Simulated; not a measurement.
Consider EuAg2, space group Imma.

Symmetry: Imma, No. 74, orthorhombic system. Conventional cell: a = 4.785 Å, b = 7.534 Å, c = 8.215 Å, α = 90.00°, β = 90.00°, γ = 90.00°. Eu has 12 Ag at 3.28 to 3.51 Å nearest. Ag has 4 Ag at 2.73 to 2.94 Å and 6 Eu at 3.28 to 3.51 Å nearest. Farther neighbours are not listed.

```
Eu Ag
1.0
    -4.78500    7.53400    8.21500
     0.00000    0.00000    8.21500
     0.00000    7.53400    0.00000
Eu Ag
4 8
Direct
  0.00000 0.54000 0.25000
  0.50000 0.54000 0.25000
  0.50000 0.46000 0.75000
  0.00000 0.46000 0.75000
  0.00000 0.17000 0.06000
  0.50000 0.17000 0.06000
  0.00000 0.17000 0.44000
  0.50000 0.17000 0.44000
  0.50000 0.83000 0.94000
  0.00000 0.83000 0.94000
  0.50000 0.83000 0.56000
  0.00000 0.83000 0.56000
```

Method: PBEsol with U = 6 eV on Eu f; plane-wave spin-polarised DFT, collinear, default PAW files, self-consistent single point. Settings: cutoff 420 eV, 4×8×8 k-mesh, Fermi-Dirac occupations, smearing width 0.05 eV, initial order antiferro q=(1/2,1/2,1/2) +-+-, supercell matrix ([2, 0, 0], [1, 1, 0], [1, 0, 1]), start orbitals atoms, PAW set soft 2, starting moments 7 -7 7 -7 0 0 0 0 0 0 0 0 μB. Functional: PBEsol with U = 6 eV on Eu f. The cell is a database entry; whether it is the phase that this substance takes at low temperature was not checked, so the results belong to this structure alone. The 4f shell is half filled, so it carries no orbital moment to first order.

Q: Give the site moment at this level of theory.

By Hund's rule a half-filled 4f shell holds seven parallel spins, so Eu carries about 7 μB. Opposed moments of equal size cancel, so the cell has no net moment. Symmetry leaves 2 kinds of site among the 12 atoms, and equivalent atoms carry values of equal size. Of the site moment by atom, the largest in size is 6.94 μB, on Eu1.

Site moment by atom:

```
atom  site moment (μB)
 Eu1              6.94
 Eu2             -6.94
 Eu3              6.94
 Eu4             -6.94
 Ag5              0.00
 Ag6              0.00
 Ag7              0.00
 Ag8              0.00
 Ag9              0.00
Ag10              0.00
Ag11              0.00
Ag12              0.00
```

The run (SCF, PBEsol+U, spin-polarised, EuAg2, 12 atoms, k-mesh 4×8×8, cutoff 420 eV) took 4.2 min on 4 threads of Arm Neoverse V2, shared host.

[Logs and program files are shortened in this print: banners, set-up blocks, solver, clock and traceback lines can be left out without a mark of their own.]

[Logs are printed without paths, hosts, clocks, repeated set-up lines and the standing remarks that a program may print on its own settings, such as how far it seeks lower states.]

[Hosts, paths, dates, database ids (printed as entryN), source tags and the programs' standing remarks are cut or masked in the printed files.]

[Where a cell is said to come from a database of computed structures, the database is the Materials Project.]
